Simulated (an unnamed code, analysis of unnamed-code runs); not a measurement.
# MgO (Fm-3m): Na_Mg, q = −1, part 2 of 2

Aim: the structure, spin and electronic states of Na_Mg in MgO (Fm-3m) with charge −1. The model is a cell of 54 host atoms with 1 Mg taken out and 1 Na put in.

unnamed code; plane-wave PAW DFT, PBEsol; relaxation and single points of a defect supercell at fixed charge in a uniform background.

So far: Set-up; Relaxing the atoms, PBEsol.

## Step 3: Levels and charges at this geometry

Level of this step: plane-wave PAW DFT, PBEsol; single point of a charged defect supercell on the structure relaxed with PBEsol; PAW set soft_1 (unnamed code).

Defect states can disperse in a cell of this size, so the energy is taken again at a 2×2×2 shifted mesh, on the relaxed structure. This run also reports how far each state near the gap is spread.

The sampling is now a 2×2×2 shifted mesh.

qm1.point/input.yaml reads:

```yaml
crystal:
  checkpoint: "../qm1.relax_smeared.run"
  host: checkpoint
total_charge: -1
basis:
  ecutwfc: 420
  xc_grid: 2
hamiltonian:
  xc: pbesol
  pseudopotentials: { kind: paw, paw: { folder: soft_1 }, xc_functional: pbe }
kpoints:
  mp_grid: { grid: [2, 2, 2], shift: [0.5, 0.5, 0.5] }
scf:
  occupations: { method: fermi_dirac, width: 0.01 }
  max_iter: 80
output:
  forces: true
  eigenvalues: true
  charged_corrections:
    epsilon: 3.24
    static_epsilon: 10.37
    defect_position: [0.666667, 0.666667, 0.333333]
  eigenstates: { localisation: true }
  populations: true
  band_densities: [{ bands: [v1, v1] }, { bands: [c1, c1] }]
  write_density: true
  write_potential: true
  volumetric_format: npy
  elf: true
checkpoint:
  read: "../qm1.relax_smeared.run"
  write: "../qm1.point.run"
  compress: false
  write_wavefunctions: false
  write_every: 100000
```

Run with:

```console
$ dft run input.yaml --threads 4 --pin off --max-ram 7536MiB --backend cpu --events-out ev --progress --plain --runs-dir out
```

Numbers of over 12 decimals in the logs are rounded to 6 here.

The program printed:

```text
[...]
Warning: the atoms were moved onto the symmetric positions of the space group found under crystal.symmetry.tolerance 1.0e-5 (fractional; [...]
Warning: crystal.symmetry: narrowed to the stabiliser of the k-point mesh — unitary ops 48 → 12; [...]
Warning: checkpoint.read: the run can stay near the saved state's solution: 49 site(s) moved relative to the saved geometry (max |Δs| = 4.942e-6 fractional); [...]
crystal.checkpoint: the structure is that of <dir>, a `relax` run, at its step 5: its result, under pbesol at a charge of -1 e; 54 atoms read, 0 with a starting moment; crystal.structure_sha256 for this input is
[...]
Crystal: 54 atoms, lattice volume = 505.423 Å³
Basis set: ecut = 420 eV, 9841 PW (Γ), exchange–correlation on 120×120×120 points (8 copies of the dense FFT grid, shifted against one another)
Bands: 270, of which v1, the nominal top of the filled ones, is band 216 counted from 1 (215 counted from 0)
Symmetry: 12 space group operations
k-points: 2 of 8
[...]
iter 1 solved again at ethr=2.63e-5 eV; its pass at ethr=3.10e-3 eV (dr2=1.14e-1 eV) is discarded
[...]
SCF iter   7: F=-66399.992589 eV  HF=-66399.992589 eV  |F-HF|=3.80e-9  |Δ(HF+E_count)|=   7.26e-8  Δρ=1.14e-6  dr2=3.40e-9  ethr=1.27e-11  ⟨swp⟩=7.0  Hψ=2917  notcnv=0
SCF 1 converged in 7 iterations: F = -66399.992589 eV  dr2 = 3.40e-9
[...]
SCF converged after 7 iterations
Free energy (F): -66399.992589 eV
[...]
Internal energy: -66399.992589 eV  (E = F + TS)
E sigma→0 (E₀):  -66399.992589 eV
Fermi energy:    10.418151 eV
[...]
--- Forces (eV/Å), atoms counted from 1 ---
  atom   1  Mg     0.00002801     0.00002801     0.01195944
  atom   2  O     -0.00424435    -0.00424435    -0.00000899
  [... 10 atoms left out ...]
  atom  13  Mg    -0.00045192    -0.00000000     0.00045192
  [... 14 atoms left out ...]
  atom  28  O     -0.00003145    -0.00003145     0.04929048
  [... 3 atoms left out ...]
  atom  32  O     -0.00003145     0.04929048    -0.00003145
  [... 1 atom left out ...]
  atom  34  O     -0.04929048     0.00003145     0.00003145
  [... 2 atoms left out ...]
  atom  37  Mg     0.00000000    -0.00045192     0.00045192
  [... 6 atoms left out ...]
  atom  44  O      0.04929048    -0.00003145    -0.00003145
  [... 1 atom left out ...]
  atom  46  O      0.00003145    -0.04929048     0.00003145
  [... 2 atoms left out ...]
  atom  49  Mg    -0.00042858    -0.00042858     0.00003125
  atom  50  O      0.00003145     0.00003145    -0.04929048
  atom  51  Na    -0.00000000     0.00000000     0.00000000
  [... 3 atoms left out ...]
  max |Σ_I F_I| component: 1.91e-17 eV/Å
--- Charged-cell corrections in eV (Makov–Payne, q = -1.000 e, ε = 3.240 of the electrons, 10.370 with the ions) ---
[...]
E_corr1          = +0.805746  (monopole, q²α_M/2εL)
  F Makov-Payne    = n/a  (the rows are of the electrons' constant alone; dft place-levels tells what screens the charge)
[...]
--- Band table (eV) ---
[...]
--- Löwdin populations: 54 sites ---
  site symbol       q [e]
     0     Mg      8.4744
     1      O      7.3843
  [... 10 atoms left out ...]
    12     Mg      8.4700
  [... 14 atoms left out ...]
    27      O      7.3824
  [... 3 atoms left out ...]
    31      O      7.3824
  [... 1 atom left out ...]
    33      O      7.3824
  [... 2 atoms left out ...]
    36     Mg      8.4700
  [... 6 atoms left out ...]
    43      O      7.3824
  [... 1 atom left out ...]
    45      O      7.3824
  [... 2 atoms left out ...]
    48     Mg      8.4700
    49      O      7.3824
    50     Na      8.3441
  [... 3 atoms left out ...]
  spilling = 0.009296 (of n_electrons = 432.000000)
--- Band densities, each state counted as filled ---
  window                                       electrons  max residual (eV)  cut levels
  bands: [v1, v1]                               2.000000             3.2e-9           1
  bands: [c1, c1]                               2.000000             1.1e-4           0
```

Elapsed: 15 s, on 4 threads of Arm Neoverse V1, shared host; peak memory 1.5 GiB; 59 s of CPU time.

Under PBEsol at a 2×2×2 shifted mesh the largest force component on this structure is 0.05 eV/Å.

From eigenstates.tsv, first k-point; energies on the run's zero. The participation number counts the atoms that a state is spread over, of 54; bands count from 0.

| spin | band | energy (eV) | occupation | participation | largest share on | share |
| --- | --- | --- | --- | --- | --- | --- |
| both | 210 | 7.423 | 2.00 | 23.7 | O10 | 0.07 |
| both | 211 | 7.471 | 2.00 | 18.8 | O28 | 0.08 |
| both | 212 | 7.626 | 2.00 | 13.5 | O28 | 0.15 |
| both | 213 | 7.626 | 2.00 | 13.5 | O34 | 0.15 |
| both | 214 | 7.859 | 2.00 | 23.9 | O28 | 0.08 |
| both | 215 | 7.859 | 2.00 | 23.9 | O32 | 0.08 |
| both | 216 | 12.970 | 0.00 | 53.4 | O6 | 0.02 |
| both | 217 | 14.857 | 0.00 | 52.7 | O8 | 0.02 |
| both | 218 | 15.498 | 0.00 | 48.8 | O6 | 0.04 |
| both | 219 | 15.576 | 0.00 | 48.6 | O8 | 0.03 |
| both | 220 | 15.576 | 0.00 | 48.6 | O30 | 0.03 |

Under PBEsol at the first k-point of a 2×2×2 shifted mesh, the highest filled state is spread over 24 of 54 atoms, and the lowest empty one, 5.11 eV above it, is spread over 53 of 54 atoms.

Löwdin populations of the atoms near the centre, and their excess over far atoms of the same element, which can also hold differences between inequivalent host sites (the log counts sites from 0):

| atom | distance from the centre (Å) | electrons | excess |
| --- | --- | --- | --- |
| Na51 | 0.00 | 8.344 | - |
| O32 | 2.21 | 7.382 | -0.002 |
| O50 | 2.21 | 7.382 | -0.002 |
| O44 | 2.21 | 7.382 | -0.002 |
| O34 | 2.21 | 7.382 | -0.002 |
| O28 | 2.22 | 7.382 | -0.002 |
| O46 | 2.22 | 7.382 | -0.002 |
| Mg37 | 2.95 | 8.470 | -0.004 |

Smooth density of the highest filled band in the ac plane at fractional y = 0.667, through the centre, with atoms of Mg and Na within 0.45 Å of it.

Ten steps, logarithmic in the rise over the least value, from '_' (-0.14 × 1e-3 Å⁻³) to '@' (5.17 × 1e-3 Å⁻³), each cell a mean:
```
--__========------::----======--====------------==
----==++++++==----------==++++==--------==++++==--
==========++++==----------==++====--======++++++==
==++++==--==++==========--======----====--==++++==
--==++==--==++++====++++==--====----==++==----====
--====++++==========++++++==------==++++++==------
----====++====..------======--------========------
==------======--====----======--++++--------------
--------======--++====++******======------======--
------==++++++----====++**####**======--==++**++==
--------==++++====++++++**##%%##++==++====++****==
--====----==++====******++**####++++##**++==++++==
--==++==----======**######******++**##%%##++====--
--==++++====----==**##%%##**++++==++##%%%%**==----
============----====****##**==##%%++++####**++==--
++--------------++======++++==##@@@@++++++++======
==----==--======++====++******==##@@##==****++++==
------====++++==------++##%%##**++**++++**####**++
==--======++++==----====**%%%%##++++++++**##%%##**
========--==++==--==++====**####++++**##****####**
====++++==--====--==++++====++**++++######++++++++
--==++++++--------==++**++========++**####**======
==--==++====--::----==++++==----====++**##**++====
++==--====--------------------==++====++++++====++
```
Columns run along a (8.9 Å), rows up along c (8.9 Å). Atoms in or near the plane, at fractional coordinates: Mg at (0.00, 0.00), Mg at (0.00, 0.33), Mg at (0.00, 0.67), Mg at (0.33, 0.00), Mg at (0.34, 0.33), Mg at (0.34, 0.66), Mg at (0.67, 0.00), Na at (0.67, 0.33), Mg at (0.67, 0.66).

Smooth density of the lowest empty band in the ac plane at fractional y = 0.667, through the centre, with atoms of Mg and Na within 0.45 Å of it.

Ten steps, logarithmic in the rise over the least value, from '0' (0.51 × 1e-3 Å⁻³) to '9' (6.62 × 1e-3 Å⁻³), each cell a mean:
```
8788888788788888887888887
7789888887888888877888888
8899988888899888888988888
8899998888889888888898888
8888999988888998988889988
8888998888888888888889988
7888898777888887778888877
9788888898788887987888878
8788888788788887887888887
7788888877788888777888888
8899888888888878888888788
8889888888888777788888888
8888998888887766677888888
8888898788877652357788887
7888898777887634745778877
9789898898788746993678878
8789888788788762795477887
7789888877788776320467888
8889888888888877665677788
8888988888888888777778888
8888899888888888887788888
8888898888888887788888887
7888887777888887778888877
9788888898888887987888878
```
Columns run along a (8.9 Å), rows up along c (8.9 Å). Atoms in or near the plane, at fractional coordinates: Mg at (0.00, 0.00), Mg at (0.00, 0.33), Mg at (0.00, 0.67), Mg at (0.33, 0.00), Mg at (0.34, 0.33), Mg at (0.34, 0.66), Mg at (0.67, 0.00), Na at (0.67, 0.33), Mg at (0.67, 0.66).

ELF in the ac plane at fractional y = 0.667, through the centre, with atoms of Mg and Na within 0.45 Å of it. It is the smooth field of the valence electrons, not physical close to the nuclei.

Ten even steps from '0' (0.03) to '9' (0.56), each cell a mean:
```
3520110344401102435101014
3410242024201330133013310
0000244100001442000003431
1121123211211232111211331
0243100001342000013421000
0134200110243001101441012
4112202542022015530121045
2410102414201005233010043
3520110333401102435101114
3410232024301320244013311
0000244100001331000003431
1121123211110111001111221
0243100001331000002321000
0134200210231026510231012
4112203543011059982010045
2400102414200039568100043
3520110343400006879400014
3410232024301210588301211
0000244100001331011001431
1111123211111231000001221
0233100001332000002320000
0134201210243002201331012
4112203543022015441121044
2400102414201005234010043
```
Columns run along a (8.9 Å), rows up along c (8.9 Å). Atoms in or near the plane, at fractional coordinates: Mg at (0.00, 0.00), Mg at (0.00, 0.33), Mg at (0.00, 0.67), Mg at (0.33, 0.00), Mg at (0.34, 0.33), Mg at (0.34, 0.66), Mg at (0.67, 0.00), Na at (0.67, 0.33), Mg at (0.67, 0.66).

From the caveats of place-levels on the PBEsol run of this state at a 2×2×2 shifted mesh, each cut to its opening words:

- charge −1: it parts from the run at its places by a charge that spreads by about 2.6 Å along one vector (1.3 Å or more is wide), by its potential at epsilon 3.24, taken [...]
- charge −1: its alignment with the host at atomic sites is doubtful: the cell is too small to show whether the defect's potential has decayed: take a larger one

## Step 4: Summary of results

```yaml
charge: −1
total_moment: none, the run has no spin polarisation
energy_gained_in_the_first_finished_relaxation_of_this_state_as_set_up: 1.42 eV, from the randomly displaced start
largest_displacement_from_the_ideal_sites: 0.11 Å
neighbours_of_na51: O 2.21, O 2.21, O 2.21, O 2.21, O 2.21, O 2.21 Å
move_of_na51_off_its_site: 0.00 Å
highest_filled_state_at_the_first_k_point: spread over 24 of 54 atoms
lowest_empty_state_at_the_first_k_point: 5.11 eV above it, spread over 53 of 54 atoms
```

At charge −1 the cell relaxes by 1.42 eV from its start (a figure that depends in part on that start) in its first finished relaxation; after the last one (PBEsol) atoms stand up to 0.11 Å from the ideal sites; at the first k-point the highest filled state is spread over 24 of 54 atoms and the lowest empty one lies 5.11 eV above it. place-levels (PBEsol) holds charge −1 at 0 μB. The energy fell by 1.417 eV from the randomly displaced start; against the sites as typed, O50 ends farthest off, by 0.11 Å, once the mean shift is taken out. Against a neutral run at the same places, place-levels reads the difference in charge as wide (2.57 Å where it is widest against the cell, wide from 1.26 Å); the carrier so read can be that of either run. Limits: the images are only 8.9 Å apart; PBEsol makes the gap too small and tends to spread out bound carriers.

[Logs are printed without paths, hosts, clocks, repeated set-up lines and the standing remarks that a program may print on its own settings, such as how far it seeks lower states.]

[Hosts, paths, dates, database ids (printed as entryN), source tags and the programs' standing remarks are cut or masked in the printed files.]

[A defect's name tells the site on which it was built; relaxed atoms can leave that site.]

[For some hosts the program warned that the k-mesh of the response run may be too coarse for force constants and the static dielectric constant; such warnings are not shown here.]
